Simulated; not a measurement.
## The substitutional impurity Mg_Sr in SrO (Fm-3m) at charge +1

Aim: the structure, spin and electronic states of Mg_Sr in SrO (Fm-3m) with charge +1. The model is a cell of 54 host atoms with 1 Sr taken out and 1 Mg put in.

Calculated with an electronic-structure code; plane-wave PAW DFT, r2SCAN; relaxation and single points of a defect supercell at fixed charge in a uniform background.

### 1. The starting structure

The cell holds 54 atoms: 26 Sr, 27 O and 1 Mg. Cell: a = 10.947 Å, b = 10.947 Å, c = 10.947 Å, α = 60.0°, β = 60.0°, γ = 60.0°. It derives from SrO (space group Fm-3m). Nearest the centre at fractional (0.500, 0.500, 0.500): Mg27 at 0.00 Å, O30 at 2.58 Å, O36 at 2.58 Å, O52 at 2.58 Å, O48 at 2.58 Å, O46 at 2.58 Å, O34 at 2.58 Å, Sr11 at 3.65 Å. The cell carries charge +1.

The host's dielectric constants go in as inputs: 3.86 for the electrons alone, 21.43 with the ions, computed on the host (DFPT, PBEsol, on the r2SCAN cell), and a cell off the functional's own equilibrium shifts the ionic part.

The cell's shortest repeat is 10.9 Å.

The total moment is held at 1 μB.

### 2. Relaxation, r2SCAN

Random displacements of about 0.05 Å break the site symmetry at the start, so that the relaxation can reach a distorted minimum if there is one. Forces are taken at one point at (¼, ¼, ¼). The cell holds 1 electron fewer than the neutral one, with a uniform background that keeps it neutral on the whole. The electron count is odd, so at least one spin is unpaired; this run locks the moment at 1 μB.

qp1_M1.relax/input.yaml reads:

```yaml
crystal:
  lattice:
    - [0.0, 7.74040792, 7.74040792]
    - [7.74040792, 0.0, 7.74040792]
    - [7.74040792, 7.74040792, 0.0]
  atoms:
    - { symbol: Sr, position: [0.16666667, 0.16666667, 0.16666667] }
    - { symbol: O, position: [0.0, 0.0, 0.0] }
    - { symbol: Sr, position: [0.16666667, 0.16666667, 0.5] }
    - { symbol: O, position: [0.0, 0.0, 0.33333333] }
    - { symbol: Sr, position: [0.16666667, 0.16666667, 0.83333333] }
    - { symbol: O, position: [0.0, 0.0, 0.66666667] }
    - { symbol: Sr, position: [0.16666667, 0.5, 0.16666667] }
    - { symbol: O, position: [0.0, 0.33333333, 0.0] }
    - { symbol: Sr, position: [0.16666667, 0.5, 0.5] }
    - { symbol: O, position: [0.0, 0.33333333, 0.33333333] }
    - { symbol: Sr, position: [0.16666667, 0.5, 0.83333333] }
    - { symbol: O, position: [0.0, 0.33333333, 0.66666667] }
    - { symbol: Sr, position: [0.16666667, 0.83333333, 0.16666667] }
    - { symbol: O, position: [0.0, 0.66666667, 0.0] }
    - { symbol: Sr, position: [0.16666667, 0.83333333, 0.5] }
    - { symbol: O, position: [0.0, 0.66666667, 0.33333333] }
    - { symbol: Sr, position: [0.16666667, 0.83333333, 0.83333333] }
    - { symbol: O, position: [0.0, 0.66666667, 0.66666667] }
    - { symbol: Sr, position: [0.5, 0.16666667, 0.16666667] }
    - { symbol: O, position: [0.33333333, 0.0, 0.0] }
    - { symbol: Sr, position: [0.5, 0.16666667, 0.5] }
    - { symbol: O, position: [0.33333333, 0.0, 0.33333333] }
    - { symbol: Sr, position: [0.5, 0.16666667, 0.83333333] }
    - { symbol: O, position: [0.33333333, 0.0, 0.66666667] }
    - { symbol: Sr, position: [0.5, 0.5, 0.16666667] }
    - { symbol: O, position: [0.33333333, 0.33333333, 0.0] }
    - { symbol: Mg, position: [0.5, 0.5, 0.5] }
    - { symbol: O, position: [0.33333333, 0.33333333, 0.33333333] }
    - { symbol: Sr, position: [0.5, 0.5, 0.83333333] }
    - { symbol: O, position: [0.33333333, 0.33333333, 0.66666667] }
    - { symbol: Sr, position: [0.5, 0.83333333, 0.16666667] }
    - { symbol: O, position: [0.33333333, 0.66666667, 0.0] }
    - { symbol: Sr, position: [0.5, 0.83333333, 0.5] }
    - { symbol: O, position: [0.33333333, 0.66666667, 0.33333333] }
    - { symbol: Sr, position: [0.5, 0.83333333, 0.83333333] }
    - { symbol: O, position: [0.33333333, 0.66666667, 0.66666667] }
    - { symbol: Sr, position: [0.83333333, 0.16666667, 0.16666667] }
    - { symbol: O, position: [0.66666667, 0.0, 0.0] }
    - { symbol: Sr, position: [0.83333333, 0.16666667, 0.5] }
    - { symbol: O, position: [0.66666667, 0.0, 0.33333333] }
    - { symbol: Sr, position: [0.83333333, 0.16666667, 0.83333333] }
    - { symbol: O, position: [0.66666667, 0.0, 0.66666667] }
    - { symbol: Sr, position: [0.83333333, 0.5, 0.16666667] }
    - { symbol: O, position: [0.66666667, 0.33333333, 0.0] }
    - { symbol: Sr, position: [0.83333333, 0.5, 0.5] }
    - { symbol: O, position: [0.66666667, 0.33333333, 0.33333333] }
    - { symbol: Sr, position: [0.83333333, 0.5, 0.83333333] }
    - { symbol: O, position: [0.66666667, 0.33333333, 0.66666667] }
    - { symbol: Sr, position: [0.83333333, 0.83333333, 0.16666667] }
    - { symbol: O, position: [0.66666667, 0.66666667, 0.0] }
    - { symbol: Sr, position: [0.83333333, 0.83333333, 0.5] }
    - { symbol: O, position: [0.66666667, 0.66666667, 0.33333333] }
    - { symbol: Sr, position: [0.83333333, 0.83333333, 0.83333333] }
    - { symbol: O, position: [0.66666667, 0.66666667, 0.66666667] }
  host:
    repeats: [3, 3, 3]
    atoms:
      - { symbol: Sr, position: [0.5, 0.5, 0.5] }
      - { symbol: O, position: [0.0, 0.0, 0.0] }
total_charge: 1
basis:
  ecutwfc: 500
  xc_grid: 2
hamiltonian:
  xc: r2scan
  pseudopotentials: { kind: paw, paw: { folder: soft_1 } }
kpoints:
  mp_grid: { grid: [1, 1, 1], shift: [0.25, 0.25, 0.25] }
magnetization:
  spin_polarized: true
  initial_magnetization: 1
  spin_locking: { lock_magnetization: hard }
scf:
  occupations: { method: fixed }
  max_iter: 80
output:
  forces: true
  charged_corrections:
    epsilon: 3.86
    static_epsilon: 21.43
    defect_position: [0.5, 0.5, 0.5]
relax:
  f_tol: 0.02
  max_steps: 80
  random_displacement: { amplitude: 0.05, seed: 1137 }
checkpoint:
  write: "../qp1_M1.relax.run"
  compress: false
  write_wavefunctions: true
  write_every: 100000
```

The run is started by

```console
dft run input.yaml --threads 4 --pin off --max-ram 15073MiB --backend cpu --events-out ev --progress --plain --runs-dir out
```

Numbers of over 12 decimals in the logs are rounded to 6 here.

Log:

```text
[... repeated set-up lines and file paths are left out, and long positions are rounded to six places ...]
Warning: This run holds its total moment fixed (magnetization.spin_locking.lock_magnetization: hard) and mixes its density by anderson or broyden (scf.mixing.algorithm, typed or taken by auto). [...]
Engine: dft, aarch64-unknown-linux-gnu
Pseudopotentials: kind: paw
Pseudopotential: Sr, paw, valence charge 10, recommended cutoff 500 eV (meta_gga), soft_1/Sr.paw
Pseudopotential: O, paw, valence charge 6, recommended cutoff 500 eV (meta_gga), soft_1/O.paw
Pseudopotential: Mg, paw, valence charge 10, recommended cutoff 500 eV (meta_gga), soft_1/Mg.paw
Functional definition: r2SCAN
  parameter k0 = 0.174
  parameter k1 = 0.065
  parameter a1 = 4.9479
  exchange = r2scan_x(k0 = k0, k1 = k1, a1 = a1)
  correlation = r2scan_c
Crystal: 54 atoms, lattice volume = 927.516 Å³
Basis set: ecut = 500 eV, 23505 PW (Γ), exchange–correlation on 160×160×160 points (8 copies of the dense FFT grid, shifted against one another)
Bands: 270, of which v1, the nominal top of the filled ones, is band 216 counted from 1 (215 counted from 0)
Symmetry: 1 space group operations
k-points: 1
Non-local potential: Sr, projectors of the file, l = 0: 3, l = 1: 2, l = 2: 2
Non-local potential: O, projectors of the file, l = 0: 2, l = 1: 2, l = 2: 1
Non-local potential: Mg, projectors of the file, l = 0: 3, l = 1: 2, l = 2: 1
PAW form: soft (Blöchl's): semilocal exchange-correlation on the pseudo side does not see the compensation charge
PAW frozen core: Sr, regenerated for the run's functional (the file was generated under x = pbe(κ = 0.804, μ = 0.219515), c = pbe(β = 0.066725))
PAW frozen core: O, regenerated for the run's functional (the file was generated under x = pbe(κ = 0.804, μ = 0.219515), c = pbe(β = 0.066725))
PAW frozen core: Mg, regenerated for the run's functional (the file was generated under x = pbe(κ = 0.804, μ = 0.219515), c = pbe(β = 0.066725))
PAW one-centre angular grid: Sr, 302 points (default); XC on 160 Gauss nodes
PAW one-centre angular grid: O, 302 points (default); XC on 160 Gauss nodes
PAW one-centre angular grid: Mg, 302 points (default); XC on 224 Gauss nodes
Initial density: superposition of atomic densities (chi_scale 0.1, normalization cell, long waves kept (reshape's long-wave potential 0.13 eV rms))
Starting moments: Σ|m| = 1 μB on 54 of 54 sites
Initial wavefunctions: pseudopotential atomic-orbital guess
Functional: x = r2scan, c = r2scan; τ floored in thin density (d = 2e-4 eV/Å³)
SCF iter   1: F=—  HF=-109809.388423 eV  |F-HF|=—  |Δ(HF+E_count)|=         —  Δρ=3.95e-2 (↑3.56e-2 ↓3.95e-2)  dr2=4.93e1  dr2_τ=5.15e-1  dr2_m=2.60e-1  M=1.000 μB ∫|m|=1.174 μB  β_m=1.20  ethr=3.10e-3  ⟨swp⟩=18.0  Hψ=3172  notcnv=0  defer=100
preconditioner: auto → Resta (q_TF=auto, 2.401 Å⁻¹)  ε∞=3.1  [insulator: Δε(μ)=0.099 eV  Ē_g=16.023 eV  n_scr=180 (ndim 8)  ℏωp=23.5 eV  f_vac=0.000  ε∞_Penn≈3.1]
spin=Collinear: Resta preconditioning applied to the charge; magnetization (m = ρ↑ − ρ↓) channel mixes plain (no charge-response kernel on spin).
SCF iter   2: F=—  HF=-109805.518890 eV  |F-HF|=—  |Δ(HF+E_count)|=    3.87e0  Δρ=1.69e-2 (↑1.68e-2 ↓1.69e-2)  dr2=1.26e1  dr2_τ=1.81e-1  dr2_m=4.33e-2  M=1.000 μB ∫|m|=1.198 μB  β_m=1.20  ethr=3.10e-3  ⟨swp⟩=3.5  Hψ=1073  notcnv=0  defer=101  κ⁻¹=1.0e0(r=1)
SCF iter   3: F=—  HF=-109805.592198 eV  |F-HF|=—  |Δ(HF+E_count)|=   7.33e-2  Δρ=1.29e-2 (↑1.06e-2 ↓1.29e-2)  dr2=5.94e0  dr2_τ=4.94e-2  dr2_m=1.14e-1  M=1.000 μB ∫|m|=1.263 μB  β_m=1.20  ethr=2.92e-3  ⟨swp⟩=3.0  Hψ=603  notcnv=0  defer=102  κ⁻¹=7.2e-2(r=2)
SCF iter   4: F=—  HF=-109806.358684 eV  |F-HF|=—  |Δ(HF+E_count)|=   7.66e-1  Δρ=1.02e-2 (↑6.80e-3 ↓1.02e-2)  dr2=2.36e0  dr2_τ=4.47e-2  dr2_m=1.87e-1  M=1.000 μB ∫|m|=1.293 μB  β_m=1.20  ethr=1.38e-3  ⟨swp⟩=3.5  Hψ=766  notcnv=0  defer=102  κ⁻¹=7.1e-2(r=3)
SCF iter   5: F=—  HF=-109806.695674 eV  |F-HF|=—  |Δ(HF+E_count)|=   3.37e-1  Δρ=1.09e-2 (↑4.05e-3 ↓1.09e-2)  dr2=2.13e0  dr2_τ=3.11e-2  dr2_m=1.92e-1  M=1.000 μB ∫|m|=1.347 μB  β_m=1.20  ethr=5.49e-4  ⟨swp⟩=4.0  Hψ=788  notcnv=0  defer=104  κ⁻¹=2.5e-2(r=4)
SCF iter   6: F=—  HF=-109806.652512 eV  |F-HF|=—  |Δ(HF+E_count)|=   4.32e-2  Δρ=4.56e-3 (↑3.56e-3 ↓4.56e-3)  dr2=4.15e-1  dr2_τ=7.55e-3  dr2_m=5.21e-2  M=1.000 μB ∫|m|=1.269 μB  β_m=1.20  ethr=4.93e-4  ⟨swp⟩=2.0  Hψ=442  notcnv=0  defer=103  κ⁻¹=1.0e-2(r=5)
SCF iter   7: F=—  HF=-109806.768325 eV  |F-HF|=—  |Δ(HF+E_count)|=   1.16e-1  Δρ=3.55e-3 (↑1.77e-3 ↓3.55e-3)  dr2=2.36e-1  dr2_τ=3.58e-3  dr2_m=2.01e-2  M=1.000 μB ∫|m|=1.268 μB  β_m=1.20  ethr=9.62e-5  ⟨swp⟩=6.0  Hψ=808  notcnv=0  defer=105  κ⁻¹=2.4e-3(r=6)
SCF iter   8: F=—  HF=-109806.774768 eV  |F-HF|=—  |Δ(HF+E_count)|=   6.44e-3  Δρ=2.18e-3 (↑1.28e-3 ↓2.18e-3)  dr2=9.60e-2  dr2_τ=1.37e-3  dr2_m=7.13e-3  M=1.000 μB ∫|m|=1.261 μB  β_m=1.20  ethr=5.48e-5  ⟨swp⟩=4.0  Hψ=589  notcnv=0  defer=105  κ⁻¹=1.4e-3(r=7)
SCF iter   9: F=—  HF=-109806.780654 eV  |F-HF|=—  |Δ(HF+E_count)|=   5.89e-3  Δρ=1.53e-3 (↑7.29e-4 ↓1.53e-3)  dr2=4.59e-2  dr2_τ=6.13e-4  dr2_m=3.64e-3  M=1.000 μB ∫|m|=1.261 μB  β_m=1.20  ethr=2.23e-5  ⟨swp⟩=5.0  Hψ=452  notcnv=0  defer=105  κ⁻¹=2.6e-4(r=8)
SCF iter  10: F=—  HF=-109806.780961 eV  |F-HF|=—  |Δ(HF+E_count)|=   3.07e-4  Δρ=8.25e-4 (↑3.37e-4 ↓8.25e-4)  dr2=1.13e-2  dr2_τ=1.61e-4  dr2_m=1.42e-3  M=1.000 μB ∫|m|=1.261 μB  β_m=1.20  ethr=1.06e-5  ⟨swp⟩=5.0  Hψ=573  notcnv=0  defer=105  κ⁻¹=6.1e-4(r=8)
SCF iter  11: F=—  HF=-109806.781261 eV  |F-HF|=—  |Δ(HF+E_count)|=   2.99e-4  Δρ=4.45e-4 (↑1.95e-4 ↓4.45e-4)  dr2=3.42e-3  dr2_τ=4.64e-5  dr2_m=3.36e-4  M=1.000 μB ∫|m|=1.261 μB  β_m=1.20  ethr=2.62e-6  ⟨swp⟩=2.0  Hψ=854  notcnv=0  defer=105  κ⁻¹=1.0e-4(r=8)
SCF iter  12: F=—  HF=-109806.783150 eV  |F-HF|=—  |Δ(HF+E_count)|=   1.89e-3  Δρ=3.77e-4 (↑1.22e-4 ↓3.77e-4)  dr2=2.31e-3  dr2_τ=3.04e-5  dr2_m=2.66e-4  M=1.000 μB ∫|m|=1.261 μB  β_m=1.20  ethr=7.93e-7  ⟨swp⟩=2.0  Hψ=699  notcnv=0  defer=105  κ⁻¹=1.9e-4(r=8)
SCF iter  13: F=—  HF=-109806.783134 eV  |F-HF|=—  |Δ(HF+E_count)|=   1.60e-5  Δρ=1.95e-4 (↑7.85e-5 ↓1.95e-4)  dr2=6.35e-4  dr2_τ=7.33e-6  dr2_m=5.32e-5  M=1.000 μB ∫|m|=1.261 μB  β_m=1.20  ethr=5.37e-7  ⟨swp⟩=2.0  Hψ=605  notcnv=0  defer=105  κ⁻¹=4.2e-5(r=8)
SCF iter  14: F=—  HF=-109806.783148 eV  |F-HF|=—  |Δ(HF+E_count)|=   1.38e-5  Δρ=8.81e-5 (↑5.93e-5 ↓8.81e-5)  dr2=1.30e-4  dr2_τ=1.04e-6  dr2_m=4.20e-6  M=1.000 μB ∫|m|=1.262 μB  β_m=1.20  ethr=1.47e-7  ⟨swp⟩=2.0  Hψ=639  notcnv=0  defer=105  κ⁻¹=6.6e-5(r=8)
[...]
SCF iter  12: F=—  HF=-109807.676054 eV  |F-HF|=—  |Δ(HF+E_count)|=   4.74e-6  Δρ=1.71e-5 (↑9.01e-6 ↓1.71e-5)  dr2=3.97e-6  dr2_τ=5.62e-8  dr2_m=3.38e-7  M=1.000 μB ∫|m|=1.265 μB  β_m=1.20  ethr=1.92e-9  ⟨swp⟩=2.5  Hψ=917  notcnv=0  defer=94  κ⁻¹=1.1e-3(r=8)
SCF iter  13: F=—  HF=-109807.676054 eV  |F-HF|=—  |Δ(HF+E_count)|=   7.91e-7  Δρ=1.02e-5 (↑6.91e-6 ↓1.02e-5)  dr2=1.47e-6  dr2_τ=2.46e-8  dr2_m=8.85e-8  M=1.000 μB ∫|m|=1.265 μB  β_m=1.20  ethr=9.21e-10  ⟨swp⟩=2.5  Hψ=925  notcnv=0  defer=94  κ⁻¹=1.0e-3(r=8)
SCF iter  14: F=—  HF=-109807.676055 eV  |F-HF|=—  |Δ(HF+E_count)|=   3.23e-7  Δρ=4.41e-6 (↑3.79e-6 ↓4.41e-6)  dr2=3.08e-7  dr2_τ=5.05e-9  dr2_m=9.20e-9  M=1.000 μB ∫|m|=1.265 μB  β_m=1.20  ethr=3.40e-10  ⟨swp⟩=2.0  Hψ=712  notcnv=0  defer=94  κ⁻¹=1.1e-3(r=8)
SCF iter  15: F=—  HF=-109807.676055 eV  |F-HF|=—  |Δ(HF+E_count)|=   1.40e-7  Δρ=1.92e-6 (↑1.69e-6 ↓1.92e-6)  dr2=8.02e-8  dr2_τ=1.40e-9  dr2_m=5.35e-9  M=1.000 μB ∫|m|=1.265 μB  β_m=1.20  ethr=2.32e-11  ⟨swp⟩=3.0  Hψ=1998  notcnv=0  κ⁻¹=3.8e-3(r=8)
SCF iter  16: F=—  HF=-109807.676055 eV  |F-HF|=—  |Δ(HF+E_count)|=   3.34e-8  Δρ=1.27e-6 (↑7.20e-7 ↓1.27e-6)  dr2=2.95e-8  dr2_τ=4.50e-10  dr2_m=2.33e-9  M=1.000 μB ∫|m|=1.265 μB  β_m=1.20  ethr=1.86e-11  ⟨swp⟩=3.0  Hψ=1410  notcnv=0  κ⁻¹=5.1e-4(r=8)
SCF iter  17: F=-109807.676055 eV  HF=-109807.676055 eV  |F-HF|=6.98e-10  |Δ(HF+E_count)|=   3.93e-9  Δρ=5.48e-7 (↑4.67e-7 ↓5.48e-7)  dr2=5.67e-9  dr2_τ=1.00e-10  dr2_m=2.23e-10  M=1.000 μB ∫|m|=1.265 μB  ethr=6.83e-12  ⟨swp⟩=3.0  Hψ=1138  notcnv=0
SCF 12 converged in 17 iterations: F = -109807.676055 eV  dr2 = 5.67e-9
relax step  12: F+E_penalty+E_count = -109807.67605481 eV  Δ(F+E_penalty+E_count) = -4.549e-4 eV  max|allowed force component| = 1.382e-2 eV/Å  Δτ_max = 0.0114 Å  (17 SCF iters, accepted)
NSCF: frozen V_eff on 1 k-points
the band table was solved once a step of the walk had ended and its energy, with any forces and stress, was formed, with the checks that follow a solve (2806 applications of the Hamiltonian). They found nothing against the state; [...]
iter 1 solved again at ethr=1.33e-12 eV; its pass at ethr=3.10e-3 eV (dr2=5.74e-9 eV) is discarded
SCF iter   1: F=—  HF=-109807.676055 eV  |F-HF|=—  |Δ(HF+E_count)|=         —  Δρ=5.47e-7 (↑4.65e-7 ↓5.47e-7)  dr2=5.62e-9  dr2_τ=9.95e-11  dr2_m=2.24e-10  M=1.000 μB ∫|m|=1.265 μB  β_m=1.20  ethr=1.33e-12  ⟨swp⟩=2.0  Hψ=1917  notcnv=0
SCF iter   2: F=-109807.676055 eV  HF=-109807.676055 eV  |F-HF|=1.06e-9  |Δ(HF+E_count)|=  6.40e-10  Δρ=3.46e-7 (↑3.38e-7 ↓3.46e-7)  dr2=2.78e-9  dr2_τ=3.95e-11  dr2_m=2.14e-11  M=1.000 μB ∫|m|=1.265 μB  ethr=1.30e-12  ⟨swp⟩=2.0  Hψ=979  notcnv=0
SCF 13 converged in 2 iterations: F = -109807.676055 eV  dr2 = 2.78e-9
NSCF: frozen V_eff on 1 k-points
the band table was solved once a step of the walk had ended and its energy, with any forces and stress, was formed, with the checks that follow a solve (1915 applications of the Hamiltonian). They found nothing against the state; [...]
SCF converged after 2 iterations
Stability not checked: this state was not tested for a lower state beside it, because the mixer in use, unlike msr1, does not test its closes by its own steps (another_mixer; see scf.mixing.algorithm and scf.lower_state_search)
Magnetization: 1.0000 μB (216.0000 up, 215.0000 down)
Absolute magnetization: 1.2639 μB (∫|ρ↑−ρ↓|, with the PAW one-centre terms)
Spin contamination: 0.0019 ħ² per cell (⟨S²⟩ above its minimum at these occupations)
Per-site moments (μB) at R_I (Å): [(-0.00081776, 1.062575), (0.025527, 1.048539), (-0.000982233, 1.062883), [... 51 left out ...]
Free energy (F): -109807.676055 eV
Harris-Foulkes:  -109807.676055 eV  (|F-HF|=1.06e-9)
Internal energy: -109807.676055 eV  (E = F + TS)
E sigma→0 (E₀):  -109807.676055 eV
Fermi energy:    7.230938 (↑ 7.196456, ↓ 7.230938) eV
--- Per-component energies (eV) ---
  E_band       = -2269.201912
  E_kinetic    = 10761.143142
  E_local      = -25278.656491  (includes V_loc(G=0)·N_el)
  E_nonlocal   = 7634.551468
  E_hartree    = 6938.731324
  E_xc         = -6273.710451
  E_vxc        = -7293.076101  (∫ρ·V_xc dr)
  E_paw        = -75251.083337  (= ΣΔE_a)
  E_vpaw       = -2390.946482  (= ΣTr[D̂ρ^β])
  E_aug_tail   = 0.007343  (compensation charges beyond the density's cutoff)
  E_vtau       = 420.312542  (kinetic-family band-sum trace: ∫τ·v_τ [+ j·A + Jᵃ·Aᵃ] dr)
  E_ewald      = -28333.973493
  E_core_change = -4.685560  (= ΣΔE_core)
  E_smearing   = -0.000000  (= −TS)
  E_closure    = 0.000000  (closes the sum)
  E_deformation_potential = 18.261516  (in the stress; not in F)
  Σ components = -109807.676055   (vs F -109807.676055, Δ=0.00e0)
--- Forces (eV/Å), atoms counted from 1 ---
  atom   1  Sr     0.00249873     0.00858802    -0.00141695
  atom   2  O     -0.00034578     0.00291293     0.00135075
  [... 6 atoms left out ...]
  atom   9  Sr     0.00231258    -0.00469200    -0.00433224
  [... 1 atom left out ...]
  atom  11  Sr     0.01109630    -0.00209261     0.00820320
  [... 3 atoms left out ...]
  atom  15  Sr     0.00891753    -0.00143932     0.00033713
  [... 11 atoms left out ...]
  atom  27  Mg    -0.00077996     0.00855996     0.00917552
  [... 2 atoms left out ...]
  atom  30  O     -0.00073534    -0.00162001     0.00151706
  [... 3 atoms left out ...]
  atom  34  O     -0.00167196     0.00232950    -0.00121340
  [... 1 atom left out ...]
  atom  36  O      0.00030582     0.00098054    -0.00304926
  [... 9 atoms left out ...]
  atom  46  O      0.00140585    -0.00375719    -0.00366823
  [... 1 atom left out ...]
  atom  48  O     -0.00170442    -0.00778549    -0.00610471
  [... 3 atoms left out ...]
  atom  52  O     -0.00151683    -0.00236119    -0.00273551
  [... 2 atoms left out ...]
  max |Σ_I F_I| component: 1.22e-2 eV/Å
--- Charged-cell corrections in eV (Makov–Payne, q = +1.000 e, ε = 21.430) ---
  F (periodic)     = -109807.676055  (uncorrected; the corrections below are reported, never added to it)
  E_corr1          = +0.099502  (monopole, q²α_M/2εL)
  F Makov-Payne    = -109807.576553  (F + E_corr1; no measured alignment; for a localised charge, not one spread in a band: unchecked)
  no potential alignment in this run, which stands beside a crystal: run the host's input off dft write-host-input, and read the two finished runs by dft place-levels (neither reads a slab, a wire or a sheet, whose cell leaves a vacuum)
--- Band table (eV) ---
  k-point 0 ↑: bands = ["-68.9800", "-34.1298", "-34.0534", "-34.0521", [... 262 left out ...] "15.3272", "15.3475", "15.4503", "15.4544"]
  k-point 0 ↓: bands = ["-68.9805", "-34.1305", "-34.0540", "-34.0527", [... 262 left out ...] "15.3352", "15.3585", "15.4559", "15.4589"]
--- Relaxed structure (12 steps of the walk, 11 accepted, 0 SCFs on fresh bases) ---
  F+E_penalty+E_count = -109807.67605481 eV   max|allowed force component| = 1.382e-2 eV/Å
  atoms:
    - { symbol: Sr, position: [0.166805, 0.167104, 0.167240] }
    - { symbol: O, position: [-0.002432, 0.007826, -0.002148] }
    [... 6 atoms left out ...]
    - { symbol: Sr, position: [0.171181, 0.501808, 0.498154] }
    [... 1 atom left out ...]
    - { symbol: Sr, position: [0.171025, 0.501552, 0.830063] }
    [... 3 atoms left out ...]
    - { symbol: Sr, position: [0.172951, 0.827020, 0.500543] }
    [... 11 atoms left out ...]
    - { symbol: Mg, position: [0.515502, 0.450400, 0.516814] }
    [... 2 atoms left out ...]
    - { symbol: O, position: [0.352768, 0.347223, 0.650486] }
    [... 3 atoms left out ...]
    - { symbol: O, position: [0.330411, 0.669500, 0.330888] }
    [... 1 atom left out ...]
    - { symbol: O, position: [0.329407, 0.670676, 0.671222] }
    [... 9 atoms left out ...]
    - { symbol: O, position: [0.649715, 0.347596, 0.353492] }
    [... 1 atom left out ...]
    - { symbol: O, position: [0.649207, 0.348287, 0.649695] }
    [... 3 atoms left out ...]
    - { symbol: O, position: [0.671454, 0.671236, 0.329271] }
    [... 2 atoms left out ...]
```

Wall time 21 min (4 threads of Arm Neoverse V1, shared host); peak memory 3.8 GiB; 83 min of CPU time.

Step by step:

```tsv
step	energy less that of the first step (eV)	largest force component (eV/Å)
1	0.0000	0.8541
2	-0.3041	0.7446
3	-0.7995	0.0794
4	-0.8057	0.0690
5	-0.8101	0.0741
6	-0.8185	0.0860
7	-0.8397	0.1063
8	-0.8742	0.0880
9	-0.8663	0.3629
10	-0.8882	0.0834
11	-0.8924	0.0234
12	-0.8929	0.0138
```

Relaxation step 9 was tried and not accepted.

The atoms that moved most (Å, from the sites as typed, ahead of the random displacement, the mean shift of all atoms taken out):

```tsv
atom	dx	dy	dz	length
Mg27	-0.261	0.248	-0.267	0.448
O48	-0.022	-0.269	-0.023	0.271
O46	0.260	0.022	-0.024	0.262
O30	-0.024	0.023	0.254	0.257
Sr15	-0.051	0.050	-0.004	0.072
Sr31	-0.003	0.050	-0.051	0.072
O52	-0.003	0.003	0.069	0.069
Sr33	-0.049	0.004	-0.048	0.068
```

The largest force component ends at 0.0138 eV/Å, within the tolerance of 0.02 eV/Å. The energy fell by 0.89 eV, counted from the randomly displaced start.

Neighbours of Mg27 at the end:

```tsv
atom	distance (Å)
O30	2.084
O46	2.086
O48	2.092
O34	2.895
O36	2.923
O52	2.938
Sr21	3.304
Sr23	3.311
Sr39	3.315
```

(Continued in part 2 of 2.)

[Logs are printed without paths, hosts, clocks, repeated set-up lines and the standing remarks that a program may print on its own settings, such as how far it seeks lower states.]

[Hosts, paths, dates, database ids (printed as entryN), source tags and the programs' standing remarks are cut or masked in the printed files.]

[A defect's name tells the site on which it was built; relaxed atoms can leave that site.]

[For some hosts the program warned that the k-mesh of the response run may be too coarse for force constants and the static dielectric constant; such warnings are not shown here.]
